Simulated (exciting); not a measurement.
# Electron–core-hole interaction in the Ca K spectrum of CaTiO3 (perovskite at 1598 K)

Wanted: the near-edge spectrum and the bound core excitons at the Ca K edge of CaTiO3 (perovskite at 1598 K).

Calculated with exciting sodium; X-ray absorption, core-level Bethe-Salpeter equation, exchange and statically screened direct term, Tamm-Dancoff, all-electron LAPW+lo LDA.

Most raw output is cut from this account.

### Step 1. Set-up

The structure is tetragonal, space group I4/mcm (No. 140). The conventional cell has a = 5.498 Å, b = 5.498 Å, c = 7.783 Å, α = 90.00°, β = 90.00°, γ = 90.00°. Ti has 6 O at 1.95 Å nearest. Nearest to Ca lie 12 O at 2.63 to 2.87 Å. O has 2 Ti at 1.95 Å and 4 Ca at 2.63 to 2.87 Å nearest. Nearest to O lie 2 Ti at 1.95 Å and 4 Ca at 2.75 Å. Farther neighbours and most contacts between anions are not listed.

As a file:

```cif
data_structure
_symmetry_space_group_name_H-M 'I4/mcm'
_symmetry_Int_Tables_number 140
_cell_length_a 5.4984
_cell_length_b 5.4984
_cell_length_c 7.7828
_cell_angle_alpha 90.000
_cell_angle_beta 90.000
_cell_angle_gamma 90.000
_cell_volume 235.29
loop_
_atom_site_label
_atom_site_type_symbol
_atom_site_symmetry_multiplicity
_atom_site_Wyckoff_symbol
_atom_site_fract_x
_atom_site_fract_y
_atom_site_fract_z
_atom_site_occupancy
Ti1 Ti 4 c 0.50000 0.50000 0.00000 1
Ca1 Ca 4 b 0.50000 0.00000 0.25000 1
O1 O 8 h 0.72840 0.77160 0.00000 1
O2 O 4 a 0.50000 0.50000 0.25000 1
```

Differences between curves are given as r.m.s. difference over r.m.s. height.

### Step 2. Ground state

The species files are the program's own, with muffin-tin radii set in the input.

Input file input.xml:

```
<input>
  <title>CaTiO3</title>
  <structure speciespath="." autormt="false" epslat="1.0e-5">
    <crystal>
      <basevect>-5.1952350609 5.1952350609 7.3536802400</basevect>
      <basevect>5.1952350609 -5.1952350609 7.3536802400</basevect>
      <basevect>5.1952350609 5.1952350609 -7.3536802400</basevect>
    </crystal>
    <species speciesfile="Ti.xml" rmt="2.068">
      <atom coord="0.5000000000 0.5000000000 0.0000000000"/>
      <atom coord="0.0000000000 0.0000000000 0.0000000000"/>
    </species>
    <species speciesfile="Ca.xml" rmt="2.274">
      <atom coord="0.2500000000 0.7500000000 0.5000000000"/>
      <atom coord="0.7500000000 0.2500000000 0.5000000000"/>
    </species>
    <species speciesfile="O.xml" rmt="1.499">
      <atom coord="0.7716000000 0.7284000000 0.5000000000"/>
      <atom coord="0.2716000000 0.7716000000 0.0432000000"/>
      <atom coord="0.2284000000 0.2716000000 0.5000000000"/>
      <atom coord="0.7284000000 0.2284000000 0.9568000000"/>
      <atom coord="0.7500000000 0.7500000000 0.0000000000"/>
      <atom coord="0.2500000000 0.2500000000 0.0000000000"/>
    </species>
  </structure>
  <groundstate do="fromscratch" xctype="LDA_PW" ngridk="3 3 4" rgkmax="6.5" gmaxvr="14" nempty="8" swidth="0.001" maxscl="100" epsengy="1e-5"/>
</input>
```

Run with:

```sh
$ OMP_NUM_THREADS=1 mpirun -n 2 exciting
```

The job ended after 4.5 min (2 MPI ranks of Intel Xeon Platinum 8488C (Sapphire Rapids), shared host).

The warnings file holds hints only, no warning.

The mesh shows a gap of 1.85 eV. Core levels (Dirac, from the valence top):

```tsv
atom	level	energy (eV)
Ti	1s1/2	-4848.7
Ti	2s1/2	-529.5
Ti	2p1/2	-441.8
Ti	2p3/2	-436.0
Ca	1s1/2	-3929.5
Ca	2s1/2	-404.9
Ca	2p1/2	-328.8
Ca	2p3/2	-325.1
O	1s1/2	-500.3
```

### Step 3. A richer basis for the empty states

Each species file gets more local orbitals, built from u and its energy derivative at 0.15 Ha and u at 0.9 Ha.

input.xml is that of step 2.

Input file SPECIES.xml, added lines:

```
<lo l="L">  <!-- L = 0, 1, 2 -->
  <wf matchingOrder="0" trialEnergy="0.1500" searchE="false"/>
  <wf matchingOrder="1" trialEnergy="0.1500" searchE="false"/>
  <wf matchingOrder="0" trialEnergy="0.9000" searchE="false"/>
</lo>
```

Run with:

```sh
$ OMP_NUM_THREADS=1 mpirun -n 2 exciting
```

The job ended after 4.5 min (2 MPI ranks).

Against the first ground state the total energy moves by -9 meV an atom and the gap by 0.00 eV.

### Step 4. Screening, kernels and BSE for Ca atom 3

The absorber has 4 O at 2.63 Å, 4 O at 2.75 Å and 4 O at 2.87 Å (distorted cuboctahedral, site symmetry -42m).

Changes to input.xml since step 3:

```diff
@@ -25,3 +25,20 @@
   </structure>
-  <groundstate do="fromscratch" xctype="LDA_PW" ngridk="3 3 4" rgkmax="6.5" gmaxvr="14" nempty="8" swidth="0.001" maxscl="100" epsengy="1e-5"/>
+  <groundstate do="skip" xctype="LDA_PW" ngridk="3 3 4" rgkmax="6.5" gmaxvr="14" nempty="8" swidth="0.001" maxscl="100" epsengy="1e-5"/>
+  <xs xstype="BSE" ngridk="2 2 3" ngridq="2 2 3" vkloff="0.097 0.273 0.493" rgkmax="6.5" nempty="64" gqmax="3" lmaxapwwf="5" lmaxemat="2" broad="0.01654" tevout="true">
+    <energywindow intv="144.034 145.651" points="439"/>
+    <screening screentype="full" nempty="92"/>
+    <BSE xas="true" xasspecies="2" xasatom="1" xasedge="K" bsetype="singlet" nstlxas="1 60"/>
+    <qpointset>
+      <qpoint>0 0 0</qpoint>
+    </qpointset>
+    <plan>
+      <doonly task="xsgeneigvec"/>
+      <doonly task="writepmatxs"/>
+      <doonly task="scrgeneigvec"/>
+      <doonly task="scrwritepmat"/>
+      <doonly task="screen"/>
+      <doonly task="scrcoulint"/>
+      <doonly task="exccoulint"/>
+    </plan>
+  </xs>
 </input>
```

Input file input.xml for the last start (plan only):

```
  <plan>
    <doonly task="bse"/>
  </plan>
```

Run with:

```sh
$ OMP_NUM_THREADS=1 mpirun -n 2 exciting
$ OMP_NUM_THREADS=2 exciting
```

Wall time 21 min (2 MPI ranks).

Wall time by task: xsgeneigvec 18 s, writepmatxs 10 s, scrgeneigvec 18 s, scrwritepmat 8.8 s, screen 3.2 min, scrcoulint 3.2 min, exccoulint 14 min, bse 3.3 s.

The Ca K spectrum of Ca atom 3 (energy from the Kohn–Sham onset, core level to the lowest empty state found on the meshes used, 3931.35 eV; the ground-state mesh sets it, and the shifted mesh has its lowest transition 0.19 eV above it; Im ε scaled to the maximum of the singlet run; cut below the end of the band set):

```tsv
E (eV)	isotropic	ε ⊥ c	ε ∥ c
0.0	0.02	0.02	0.02
0.5	0.03	0.03	0.03
1.0	0.04	0.04	0.04
1.5	0.05	0.05	0.04
2.0	0.04	0.04	0.04
2.5	0.05	0.05	0.04
3.0	0.07	0.08	0.06
3.5	0.13	0.14	0.10
4.0	0.19	0.20	0.17
4.5	0.18	0.19	0.16
5.0	0.18	0.19	0.17
5.5	0.26	0.27	0.24
6.0	0.44	0.44	0.43
6.5	0.45	0.47	0.40
7.0	0.54	0.58	0.46
7.5	0.86	0.86	0.87
8.0	0.93	0.86	1.06
8.5	0.65	0.61	0.74
9.0	0.47	0.50	0.39
9.5	0.34	0.37	0.29
10.0	0.36	0.37	0.33
10.5	0.35	0.30	0.44
11.0	0.27	0.24	0.34
11.5	0.20	0.18	0.22
12.0	0.17	0.17	0.16
12.5	0.12	0.13	0.10
13.0	0.10	0.10	0.09
13.5	0.08	0.08	0.09
14.0	0.08	0.07	0.10
14.5	0.08	0.07	0.10
15.0	0.08	0.08	0.09
15.5	0.08	0.08	0.08
16.0	0.08	0.08	0.07
16.5	0.07	0.07	0.07
17.0	0.08	0.09	0.07
17.5	0.07	0.08	0.07
18.0	0.06	0.07	0.06
18.5	0.07	0.07	0.07
19.0	0.08	0.08	0.09
19.5	0.10	0.10	0.12
20.0	0.14	0.13	0.16
20.5	0.17	0.17	0.17
21.0	0.19	0.18	0.20
21.5	0.18	0.19	0.17
22.0	0.17	0.17	0.15
22.5	0.18	0.18	0.16
23.0	0.17	0.18	0.16
```

Maxima (height): 4.1 eV (0.19), 6.3 eV (0.46), 7.8 eV (1.00), 10.3 eV (0.37) and 21.2 eV (0.19).

The Hamiltonian has 1440 rows. The lowest groups of eigenvalues and the brightest ones, on the scale above (the program counts from the shifted mesh's onset, 0.19 eV higher). Core spinors bring spin-forbidden partners, so dark means forbidden by spin or by symmetry, and the shifted mesh splits states that symmetry would keep together:

```tsv
energy (eV)	states within 10 meV	relative strength
-3.796	2	0.0042
-3.692	2	dark
-3.605	2	dark
-3.561	2	0.0037
-3.549	2	0.0037
-0.251	2	dark
5.463	2	0.069
7.296	2	0.51
7.716	2	0.80
7.747	2	0.73
7.808	2	1.00
8.124	2	0.42
8.174	2	0.42
8.815	2	0.41
```

### Step 5. Independent particles

Changes to input.xml since step 4:

```diff
@@ -29,3 +29,3 @@
     <screening screentype="full" nempty="92"/>
-    <BSE xas="true" xasspecies="2" xasatom="1" xasedge="K" bsetype="singlet" nstlxas="1 60"/>
+    <BSE xas="true" xasspecies="2" xasatom="1" xasedge="K" bsetype="IP" nstlxas="1 60"/>
     <qpointset>
@@ -34,9 +34,3 @@
     <plan>
-      <doonly task="xsgeneigvec"/>
-      <doonly task="writepmatxs"/>
-      <doonly task="scrgeneigvec"/>
-      <doonly task="scrwritepmat"/>
-      <doonly task="screen"/>
-      <doonly task="scrcoulint"/>
-      <doonly task="exccoulint"/>
+      <doonly task="bse"/>
     </plan>
```

Run with:

```sh
$ OMP_NUM_THREADS=2 exciting
```

It took 3 s on 2 threads.

Maxima (height): 9.8 eV (0.54), 11.7 eV (0.71), 17.5 eV (0.11) and 21.9 eV (0.23). The spectrum differs from the singlet run by 85 % r.m.s. Moving the earlier curve by +3.6 eV leaves 33 %. The highest maximum lies at 11.7 eV (0.71), against 7.8 eV (1.00).

### Step 6. Exchange alone

Changes to input.xml since step 5:

```diff
@@ -29,3 +29,3 @@
     <screening screentype="full" nempty="92"/>
-    <BSE xas="true" xasspecies="2" xasatom="1" xasedge="K" bsetype="IP" nstlxas="1 60"/>
+    <BSE xas="true" xasspecies="2" xasatom="1" xasedge="K" bsetype="RPA" nstlxas="1 60"/>
     <qpointset>
```

Run with:

```sh
$ OMP_NUM_THREADS=2 exciting
```

It took 4.5 s on 2 threads.

Maxima (height): 9.8 eV (0.54), 11.7 eV (0.71), 17.5 eV (0.11) and 21.9 eV (0.23). The spectrum is that of the independent-particle run within 1 %.

### Step 7. Another input

In this try the input is made faulty on purpose, to show what that does.

Changes to input.xml since step 6:

```diff
@@ -26,6 +26,6 @@
   <groundstate do="skip" xctype="LDA_PW" ngridk="3 3 4" rgkmax="6.5" gmaxvr="14" nempty="8" swidth="0.001" maxscl="100" epsengy="1e-5"/>
-  <xs xstype="BSE" ngridk="2 2 3" ngridq="2 2 3" vkloff="0.097 0.273 0.493" rgkmax="6.5" nempty="64" gqmax="3" lmaxapwwf="5" lmaxemat="2" broad="0.01654" tevout="true">
+  <xs xstype="BSE" ngridk="1 1 2" ngridq="1 1 2" vkloff="0 0 0" rgkmax="6.5" nempty="64" gqmax="3" lmaxapwwf="5" lmaxemat="2" broad="0.01654" tevout="true">
     <energywindow intv="144.034 145.651" points="439"/>
     <screening screentype="full" nempty="92"/>
-    <BSE xas="true" xasspecies="2" xasatom="1" xasedge="K" bsetype="RPA" nstlxas="1 60"/>
+    <BSE xas="true" xasspecies="2" xasatom="1" xasedge="K" bsetype="singlet" nstlxas="1 60"/>
     <qpointset>
@@ -34,3 +34,9 @@
     <plan>
-      <doonly task="bse"/>
+      <doonly task="xsgeneigvec"/>
+      <doonly task="writepmatxs"/>
+      <doonly task="scrgeneigvec"/>
+      <doonly task="scrwritepmat"/>
+      <doonly task="screen"/>
+      <doonly task="scrcoulint"/>
+      <doonly task="exccoulint"/>
     </plan>
```

Input file input.xml for the last start (plan only):

```
  <plan>
    <doonly task="bse"/>
  </plan>
```

Run with:

```sh
$ OMP_NUM_THREADS=1 mpirun -n 2 exciting
$ OMP_NUM_THREADS=2 exciting
```

Elapsed: 3.6 min, on 2 MPI ranks.

Wall time by task: xsgeneigvec 7.5 s, writepmatxs 6.9 s, scrgeneigvec 6.2 s, scrwritepmat 6.6 s, screen 19 s, scrcoulint 20 s, exccoulint 2.4 min, bse 1.2 s.

The input has a fault: a coarse mesh through the zone centre samples only symmetric points. In all it changes the k mesh from 2×2×3 to 1×1×2 and mesh offset from shifted to 0 0 0. Against the singlet run the r.m.s. difference is 41 %. The highest maximum lies at 7.8 eV (0.96), against 7.8 eV (1.00). The first bright state moves from 5.46 to 4.46 eV. The lowest bare transition of this run lies at 0.00 eV, against 0.19. A coarse mesh samples few band energies, and it inflates the long-range part of the attraction. Symmetric points repeat the same band energies.

```tsv
E (eV)	first run	this run
0.0	0.02	0.01
1.0	0.04	0.01
2.0	0.04	0.04
3.0	0.07	0.04
4.0	0.19	0.06
5.0	0.18	0.11
6.0	0.44	0.45
7.0	0.54	0.35
8.0	0.93	0.85
9.0	0.47	0.29
10.0	0.36	0.68
11.0	0.27	0.34
12.0	0.17	0.42
13.0	0.10	0.23
14.0	0.08	0.07
15.0	0.08	0.04
16.0	0.08	0.03
17.0	0.08	0.04
18.0	0.06	0.06
19.0	0.08	0.12
20.0	0.14	0.25
21.0	0.19	0.38
22.0	0.17	0.17
23.0	0.17	0.05
```

### Step 8. The levels of theory side by side

```tsv
level	curve passes 0.15 (eV)	highest maximum (eV)	its height
IP	8.1	11.7	0.71
RPA	8.1	11.7	0.71
singlet	3.7	7.8	1.00
```

```tsv
E (eV)	IP	RPA	singlet
0.0	0.01	0.01	0.02
1.0	0.01	0.01	0.04
2.0	0.02	0.02	0.04
3.0	0.02	0.02	0.07
4.0	0.04	0.04	0.19
5.0	0.06	0.06	0.18
6.0	0.06	0.06	0.44
7.0	0.11	0.11	0.54
8.0	0.15	0.15	0.93
9.0	0.36	0.36	0.47
10.0	0.53	0.53	0.36
11.0	0.55	0.55	0.27
12.0	0.65	0.65	0.17
13.0	0.41	0.41	0.10
14.0	0.16	0.16	0.08
15.0	0.13	0.13	0.08
16.0	0.12	0.12	0.08
17.0	0.10	0.10	0.08
18.0	0.09	0.09	0.06
19.0	0.07	0.07	0.08
20.0	0.10	0.10	0.14
21.0	0.17	0.17	0.19
22.0	0.23	0.23	0.17
23.0	0.23	0.23	0.17
```

### Step 9. Summary of results

```yaml
absorber_and_edge: Ca K, atom 3
surroundings: 4 O at 2.63 Å, 4 O at 2.75 Å and 4 O at 2.87 Å (distorted cuboctahedral, site symmetry -42m)
first_bright_state: 5.46 eV from the Kohn–Sham onset, on this mesh
highest_maximum: 7.8 eV
cost_of_the_bse_run: 21 min on 2 MPI ranks of Intel Xeon Platinum 8488C (Sapphire Rapids), shared host; the last task ran on as many threads
```

**Reading.** Is a core exciton bound? No bright one: the first bright state (over 5 % of the brightest) lies at 5.46 eV from the Kohn–Sham onset and at 5.28 eV from the lowest bare transition of its own mesh; weaker or dark states reach down to -3.80 eV. Exchange alone changes the independent-particle spectrum by 0.1 % r.m.s. With 12 k points the binding energies are rough, and fine structure above the first lines is partly noise of the mesh. The kernel cutoff is low for a compact core orbital, so the effect of exchange is a lower bound. The zero comes from the unshifted 3×3×4 ground-state mesh; it is exact only where the band minimum lies on that mesh. The Kohn–Sham onset, 3931 eV, is no photon energy (tabulated edge of the element: 4038.5 eV): the scale needs a rigid shift. Bands and screening come from semilocal DFT, whose small gap overscreens. Quadrupole transitions, which feed the pre-edge, are left out. Vibrations and energy-dependent lifetimes are left out. The structure is a published determination, not relaxed.

[Logs are printed without paths, hosts, clocks, repeated set-up lines and the standing remarks that a program may print on its own settings, such as how far it seeks lower states.]

[Hosts, paths, dates, database ids (printed as entryN), source tags and the programs' standing remarks are cut or masked in the printed files.]
